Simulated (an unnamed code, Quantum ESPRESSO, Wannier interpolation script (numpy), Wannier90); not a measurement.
# FeNi: anomalous Hall and Nernst conductivities from Wannier functions

Wanted: a Wannier model of FeNi with spin–orbit coupling, checked against the run, and its Hall response.

Calculated with the unnamed code; PBE, plane waves, spinors with spin–orbit coupling; Wannier interpolation.

This is a report of a sequence of runs, with most program output left out.

## (1) The structure

It takes space group Cmmm (No. 65, orthorhombic). Conventional cell: a = 2.874 Å, b = 3.963 Å, c = 3.949 Å, α = 90.00°, β = 90.00°, γ = 90.00°. Nearest to Fe lie 4 Ni at 2.44 Å and 4 Fe at 2.45 Å. Nearest to Ni lie 4 Fe at 2.44 Å and 4 Ni at 2.45 Å. Farther neighbours are not listed.

The cell is taken from the Materials Project. The cell comes from a database of computed structures and need not be a phase that has been made.

## (2) Self-consistent run

Anomalous and spin Hall currents need spin–orbit coupling here, so the states are spinors from the start. The run fixes the density and the energy scale for the windows of the Wannier step. With the coupling on, the direction of the moments lowers the symmetry and decides which components may be finite. A path through the zone is solved too, as a test for the model.

Starting order: parallel moments, majority spin along (0.00, 0.00, 1.00).

The input, input.yaml:

```yaml
crystal:
  lattice:
    - [1.437016, -1.981312, 0.0]
    - [1.437016, 1.981312, 0.0]
    - [0.0, 0.0, 3.949288]
  atoms:
    - { symbol: Fe, position: [0.0, 0.0, 0.0], spin: 2.8, spin_axis: [0.0, 0.0, 1.0] }
    - { symbol: Ni, position: [0.5, 0.5, 0.5], spin: 1.0, spin_axis: [0.0, 0.0, 1.0] }
kpoints:
  mp_grid: { grid: [9, 9, 5] }
  band_path:
    path:
      - [0.0, 0.0, 0.0]
      - [-0.5, 0.5, 0.0]
      - [-0.3815096059, 0.6184903941, 0.0]
      - [0.3815096059, 0.3815096059, 0.0]
      - [0.0, 0.0, 0.0]
      - [0.0, 0.0, 0.5]
    npoints: 15
scf:
  occupations: { method: methfessel_paxton, width: 0.01 }
  n_extra_bands: 20
  max_iter: 120
hamiltonian:
  xc: pbe
  pseudopotentials: { kind: nc_fr }
magnetization:
  noncollinear: true
  spin_orbit: true
basis:
  ecutwfc: 1070.0
output:
  write_bands: true
  eigenvalues: true
checkpoint:
  write: ck
```

Started as:

```
$ dft run input.yaml --threads 2 --pin off --max-ram 6144MiB --backend cpu --events-out ev --progress --plain --runs-dir out
```

Run time: 76 s. Hardware: 2 threads of Arm Neoverse V2, shared host; peak memory 0.66 GiB.

This step gave:

```yaml
fermi_energy: 18.60 eV
magnetization: 3.257 μB
```

Spin moment about the atom, smooth weight 0.5 Å wide by atom:

```tsv
atom	x (μB)	y (μB)	z (μB)	size
Fe1	0.00	0.00	2.58	2.58
Ni2	0.00	0.00	0.68	0.68
```

The run ends ferromagnetic, in the typed pattern.

The cutoff lies under the one recommended for these potentials, to save time; total energies need not be converged at it.

## (3) The Wannier set

The dense sums are done on a tight-binding model made from this coarse mesh. The frozen window covers the Fermi energy, where the model has to be best; the outer window reaches high to give the trial orbitals states to project on.

Trial orbitals: Fe 4s, Fe 4p, Fe 3d, Ni 4s, Ni 4p and Ni 3d (36 spinor functions). The windows are counted from the Fermi energy of the run before: outer to 48.0 eV above it, frozen to 3.0 eV.

input.yaml, the sections that differ from step 2:

```yaml
kpoints:
  mp_grid: { grid: [9, 9, 5] }
checkpoint:
  read: ck
  post_process_only: true
output:
  wannier:
    kmesh: [6, 6, 4]
    projections:
      - { species: Fe, l: s, shell: 4 }
      - { species: Fe, l: p, shell: 4 }
      - { species: Fe, l: d, shell: 3 }
      - { species: Ni, l: s, shell: 4 }
      - { species: Ni, l: p, shell: 4 }
      - { species: Ni, l: d, shell: 3 }
    seedname: w
    disentanglement: { window: [9.47, 66.6], frozen_window: [9.47, 21.6] }
# crystal, scf, hamiltonian, magnetization, basis: as in step 2
```

The job ended after 2.6 min (2 threads; peak memory 1.7 GiB; 5.1 min of CPU time).

The run warns that some states missed the solver's threshold; the test on the path below shows whether that reached the model.

The run wrote the overlaps, projections and energies for the next step.

## (4) Sums over the zone

The Berry curvature peaks sharply where spin–orbit coupling splits states near the Fermi energy, so the sum is repeated on finer meshes, and a temperature smooths the occupation step.

A script picks the subspace from the projections, lowers the spread by a short descent, and takes spin and orbital operators from the orthonormalised projections. Pairs of states closer than 0.02 eV are damped in the spin and orbital sums (the key broadening serves the optics alone). Meshes are rounded to multiples of the Wannier mesh, and the results are averaged over the point group, which imposes its zeros and equalities. The tops of the windows are set anew from the energies on the Wannier mesh. The key l_leaves_out drops the listed p shells from the orbital operator. Vectors are given as (σ_yz, σ_zx, σ_xy). The axis is that of the majority spin, which the programs print as a positive magnetization (up less down electrons); the magnetic moment of electrons points against their spin, so papers that count along it give the other sign.

The input, berry.in:

```
seed = w
model = projections
fermi_energy = 18.59659
temperature = 300
threads = 2
electrons = 18
moments = -0.000 -0.000 2.581  -0.000 0.000 0.678
meshes = 18 18 12  36 36 24  54 54 36
reduce_mesh = true
outer_window = 9.47 65.64
frozen_window = 9.47 21.60
subspace_iterations = 15
spread_steps = 150
start = atomic
l_leaves_out = 2 5  # p shells of the metals
broadening = 0.05
plane = -0.0 -0.5 -0.5  0 1 0  0 0 1
plane_points = 61
node_window = 0.2
node_mesh = 14
tight_binding_limit = true
bands_file = bands.tsv
path = 0 0 0  -0.5 0.5 0  -0.38150961 0.61849039 0  0.38150961 0.38150961 0  0 0 0  0 0 0.5
check_window = 1.5
```

Started as:

```
$ python berry.py berry.in
```

It took 87 s on 2 threads; peak memory 0.72 GiB.

Counting electrons on the dense mesh moves the Fermi energy by -23 meV from the typed one; the mesh and smearing of the self-consistent run and the miss of the model all enter. All sums of the script use the moved value.

The model follows the run's bands within 1.5 eV of the Fermi energy to 5.5 meV r.m.s. and 50 meV at worst, inside the 50 and 400 meV that were set as limits.

Wannier model against the run's bands. The electronic bands at the labelled points (eV, zero at the Fermi level of the self-consistent run; # counts the bands kept):

```tsv
point	#14	#15	#16	#17	#18	#19	#20	#21
Γ	-1.23	-1.15	-0.94	-0.52	-0.36	-0.22	0.17	0.18
0.47 of the way	-1.60	-1.46	-1.44	-0.45	0.07	0.29	0.59	0.61
Y	-0.19	0.13	0.16	0.33	0.38	0.89	1.46	1.54
0.47 of the way	-0.67	-0.62	0.35	0.83	0.90	1.23	1.41	1.48
C0	-1.22	-0.92	0.37	0.55	0.60	0.94	1.26	3.26
0.47 of the way	-1.41	-1.34	-1.14	-0.72	-0.39	1.28	1.41	1.74
Σ0	-1.22	-0.92	0.37	0.55	0.60	0.94	1.26	3.26
0.53 of the way	-1.25	-1.21	-1.08	-0.88	-0.87	-0.56	-0.09	1.35
Γ	-1.23	-1.15	-0.94	-0.52	-0.36	-0.22	0.17	0.18
0.47 of the way	-1.29	-1.23	-1.23	-1.06	-0.92	-0.70	-0.53	-0.16
Z	-1.60	-1.39	-1.28	-1.24	-0.93	-0.70	-0.69	-0.53
```

The same for DFT:

```tsv
point	#14	#15	#16	#17	#18	#19	#20	#21
Γ	-1.23	-1.15	-0.94	-0.52	-0.36	-0.22	0.17	0.18
Y	-0.19	0.13	0.16	0.33	0.38	0.89	1.46	1.54
C0	-1.22	-0.92	0.36	0.54	0.60	0.94	1.26	3.20
Σ0	-1.22	-0.92	0.36	0.54	0.60	0.94	1.26	3.20
Γ	-1.23	-1.15	-0.94	-0.52	-0.36	-0.22	0.17	0.18
Z	-1.60	-1.39	-1.28	-1.24	-0.93	-0.70	-0.69	-0.53
```

On the meshes from coarse to fine the Hall conductivity along the spin axis at 300 K reads -478, -680 and -636 S/cm. The last step changes it by about 7 %.

On the meshes from coarse to fine the spin Hall component z:xy at 300 K reads 48, -8 and -27 (hbar/e) S/cm. The value is small, and the last step changes it by about 20.

T = 300 K, mesh [54, 54, 36]. Table of anomalous Hall conductivity, xy by shift of the Fermi energy, zero at the neutral filling:

```tsv
shift of the Fermi energy (eV)	anomalous Hall conductivity, xy (S/cm)
-1.50	-742
-1.40	-630
-1.35	-780
-1.25	-1825
-1.20	-1418
-1.10	-396
-1.00	-493
-0.95	-664
-0.85	-816
-0.75	-1035
-0.70	-1049
-0.60	-922
-0.55	-875
-0.45	-912
-0.35	-716
-0.30	-724
-0.20	-424
-0.10	-216
-0.05	-474
0.00	-636
0.05	-626
0.10	-631
0.20	-560
0.30	-353
0.35	-258
0.45	-166
0.55	-112
0.60	-34
0.70	254
0.75	258
0.85	-69.9
0.95	-117
1.00	32
1.10	-98.1
1.20	-124
1.25	-209
1.35	-251
1.40	-82
1.50	121
```

T = 300 K, mesh [54, 54, 36]. The spin Hall conductivity, z:xy by shift of the Fermi energy, zero at the neutral filling:

```tsv
shift of the Fermi energy (eV)	spin Hall conductivity, z:xy ((hbar/e) S/cm)
-1.50	-426
-1.35	209
-1.20	582
-1.05	269
-0.95	139
-0.80	188
-0.65	453
-0.50	490
-0.35	219
-0.20	92.8
-0.05	14.7
0.00	-27.4
0.05	-16.6
0.20	-46.2
0.35	37.9
0.50	65.2
0.65	115
0.80	126
0.95	80.9
1.05	80.9
1.20	6.2
1.35	-46.6
1.50	71
```

The orbital current is built from atom-centred L of d and f shells and p of p-block atoms; its size, and at times its sign, hang on that choice and on the model.

T = 300 K, mesh [54, 54, 36]. The orbital Hall conductivity, z:xy by shift of the Fermi energy, zero at the neutral filling:

shift of the Fermi energy (eV), orbital Hall conductivity, z:xy ((hbar/e) S/cm) and a bar from the least value:
```
    -1.50       3378 ########################
    -1.40       3790 ###########################
    -1.35       4218 ##############################
    -1.25       3767 ###########################
    -1.20       3216 #######################
    -1.10       2700 ###################
    -1.00       2449 #################
    -0.95       2398 #################
    -0.85       2338 #################
    -0.75       2259 ################
    -0.70       2183 ################
    -0.60       1980 ##############
    -0.55       1800 #############
    -0.45        904 ######
    -0.35        229 ##
    -0.30        143 #
    -0.20        843 ######
    -0.10       1074 ########
    -0.05       1078 ########
     0.00       1058 ########
     0.05       1038 #######
     0.10        978 #######
     0.20        600 ####
     0.30         -3 
     0.35         21 
     0.45       1191 ########
     0.55       1620 ############
     0.60       1712 ############
     0.70       2076 ###############
     0.75       2242 ################
     0.85       2267 ################
     0.95       2172 ###############
     1.00       2128 ###############
     1.10       2030 ##############
     1.20       1981 ##############
     1.25       1964 ##############
     1.35       1847 #############
     1.40       1728 ############
     1.50       1355 ##########
```

Sign(Ω) log10(1 + |Ω|/Å²), Ω along z of the filled states over k along [0.0, 1.0, 0.0] and k along [0.0, 0.0, 1.0].

Ten even steps from '0' (-0.67) to '9' (0.67), each cell a mean:
```
655544444443444444344444445556
655555544443444444344445555556
765555554443544445344455555567
765555555444554455444555555567
675555555555555555555555555576
665555555556555555655555555566
665555555556655556655555555566
565455555566795597665555554565
555445555556776677655555544555
555445555555652256555555544555
555445555555540045555555544555
555445555555540045555555544555
555445555555652256555555544555
555445555556776677655555544555
565455555566795597665555554565
665555555556655556655555555566
665555555556555555655555555566
675555555555555555555555555576
765555555444554455444555555567
765555554443544445344455555567
655555544443444444344445555556
655544444443444444344444445556
```
Columns: k along [0.0, 1.0, 0.0] from -0.5 to 0.5; rows upwards: k along [0.0, 0.0, 1.0] from -0.5 to 0.5.

Touching points found near the Fermi energy:

```tsv
k1	k2	k3	lower band of the model	E - EF (eV)	Chern number (0: line or unresolved)
-0.4933	0.0106	0.5	19	0.05	0
0.0106	-0.4933	0.5	19	0.05	0
-0.3456	-0.2055	0	18	0.124	0
-0.2055	-0.3456	0	18	0.124	0
0.0125	0.0125	-0.0741	20	0.109	0
-0.2965	-0.2634	0	18	0.101	0
-0.0125	-0.0125	0.0741	20	0.109	0
0.3623	0.1606	0	18	-0.063	0
0.1606	0.3623	0	18	-0.063	0
0.0634	-0.4062	0	18	-0.179	0
-0.4062	0.0634	0	18	-0.179	0
-0.2555	-0.3058	0	18	0.128	0
-0.3254	0.4261	0	16	-0.087	0
0.4261	-0.3254	0	16	-0.087	0
-0.411	0.0817	0	18	-0.108	0
0.0817	-0.411	0	18	-0.108	0
0.2228	-0.4829	-0.5	17	0.124	0
-0.4829	0.2228	0.5	17	0.124	0
-0.0488	0.4724	0.5	18	0.114	0
0.4724	-0.0488	0.5	18	0.114	0
0.1696	0.1479	0.5	19	-0.158	0
-0.2223	0.2223	0.3739	20	0.178	1
0.2223	-0.2223	0.3739	20	0.178	1
0.4517	-0.2158	-0.5	17	0.015	0
-0.2158	0.4517	-0.5	17	0.015	0
-0.4842	0.0213	0.5	17	-0.045	0
0.0213	-0.4842	0.5	17	-0.045	0
0.0125	0.0125	0.0741	20	0.109	0
0.5	-0.5	0.2506	15	-0.188	0
-0.1248	-0.0092	0	19	-0.164	0
-0.0092	-0.1248	0	19	-0.164	0
-0.1204	0.3775	0	18	-0.089	0
0.3775	-0.1204	0	18	-0.089	0
-0.2053	-0.1145	-0.5	19	-0.162	0
-0.1145	-0.2053	-0.5	19	-0.162	0
-0.2266	0.0902	0	19	0.155	0
0.0902	-0.2266	0	19	0.155	0
-0.0038	0.1458	0	19	-0.137	0
0.1458	-0.0038	0	19	-0.137	0
```

## (5) A changed input

One choice of the model is changed to see whether the results hang on it: a narrow outer window.

The input, berry.in:

```
seed = w
model = projections
fermi_energy = 18.59659
temperature = 300
threads = 2
electrons = 18
moments = -0.000 -0.000 2.581  -0.000 0.000 0.678
meshes = 18 18 12  36 36 24
reduce_mesh = true
frozen_window = 9.47 21.60
subspace_iterations = 15
spread_steps = 150
start = atomic
l_leaves_out = 2 5  # p shells of the metals
broadening = 0.05
outer_window = 9.47 43.89
bands_file = bands.tsv
path = 0 0 0  -0.5 0.5 0  -0.38150961 0.61849039 0  0.38150961 0.38150961 0  0 0 0  0 0 0.5
check_window = 1.5
```

Started as:

```
$ python berry.py berry.in
```

The job ended after 49 s (2 threads; peak memory 0.72 GiB).

Read from the output:

| Property | Result |
| --- | --- |
| gauge-invariant spread | 31.82 Å² |
| miss along the path near the Fermi energy, r.m.s. | 0.03388 eV |
| miss along the path near the Fermi energy, largest | 0.2421 eV |
| total spread | 58.85 Å² |

On the same mesh the Hall value goes from -680 to -447 S/cm, a change of 34 %, so this choice matters. The Nernst value goes from 0.17 to 2.3 A/(m K).

## (6) A changed input

One choice of the model is changed to see whether the results hang on it: neither subspace iterations nor spread descent (projections alone).

berry.in, as its differences from that of step 5:

```diff
@@ -9,5 +9,4 @@
 reduce_mesh = true
+outer_window = 9.47 65.64
 frozen_window = 9.47 21.60
-subspace_iterations = 15
-spread_steps = 150
 start = atomic
@@ -15,3 +14,4 @@
 broadening = 0.05
-outer_window = 9.47 43.89
+spread_steps = 0
+subspace_iterations = 0
 bands_file = bands.tsv
```

Started as:

```
$ python berry.py berry.in
```

Run time: 19 s. Hardware: 2 threads; peak memory 0.72 GiB.

Read from the output:

* gauge-invariant spread: 22.62 Å²
* miss along the path near the Fermi energy, r.m.s.: 0.02897 eV
* miss along the path near the Fermi energy, largest: 0.2365 eV
* total spread: 40.74 Å²

On the same mesh the Hall value goes from -680 to -572 S/cm, a change of 16 %, so this choice matters. The Nernst value goes from 0.17 to 0.47 A/(m K).

## (7) Summary of results

```yaml
state: ferromagnetic
anomalous_hall_conductivity_at_300_k_yz_zx_xy: 0, 0, -636 S/cm
anomalous_nernst_conductivity_at_300_k: 0, 0, 1.1 A/(m K), in doubt
spin_hall_conductivity_z_xy_spin_current_field_at_300_k: -27 (hbar/e) S/cm
wannier_functions: 36, miss along the path 5.5 meV r.m.s. near the Fermi energy
```

At 300 K the intrinsic Hall conductivity along the spin axis is -636 S/cm (in doubt, see below). The spin Hall conductivity z:xy is -27 (hbar/e) S/cm (in doubt, see below). Within ±1.0 eV this spin Hall component is largest in size, about 490, with the Fermi energy shifted by -0.50 eV, and it changes sign in that range; away from zero shift the mesh wasn't checked. In doubt: the Hall value (on a common mesh another Wannier model of this state gives -447 against -680 for one component), the Nernst value (not converged in the mesh) and the spin Hall value (the coarsest mesh lies far off, so two meshes alone agree; on the coarsest mesh the averaging over the point group removed a part that isn't small against it). A shift of the Fermi energy by ±0.1 eV moves the largest component between -636 and -216 S/cm, so doping, disorder or another functional can change it much. The curvature is concentrated in small spots (up to 736 Å² on the map), which is why the sums need dense meshes. The search found 2 touching points with a Chern number within 0.2 eV of the Fermi energy; their charges sum to +2, so the list is not whole. In the results only the spin Hall component with the spin along the moments is given; where spin–orbit splittings are small, it also hangs on the damping of close pairs (0.02 eV here). Only the intrinsic part is computed; wherever there are carriers, scattering adds side-jump and skew parts of either sign. The typed magnetic state was kept; it was not shown to be the lowest, and a real sample may order otherwise. The cell comes from a database of computed structures and need not be a phase that has been made.

[Logs and program files are shortened in this print: banners, set-up blocks, solver, clock and traceback lines can be left out without a mark of their own.]

[Logs are printed without paths, hosts, clocks, repeated set-up lines and the standing remarks that a program may print on its own settings, such as how far it seeks lower states.]

[Hosts, paths, dates, database ids (printed as entryN), source tags and the programs' standing remarks are cut or masked in the printed files.]

[Where a cell is said to come from a database of computed structures, the database is the Materials Project.]

[Lattice constants of own cells that a recipe calls measured were typed without a cited source.]

[This study's Quantum ESPRESSO runs used version 7.5.]
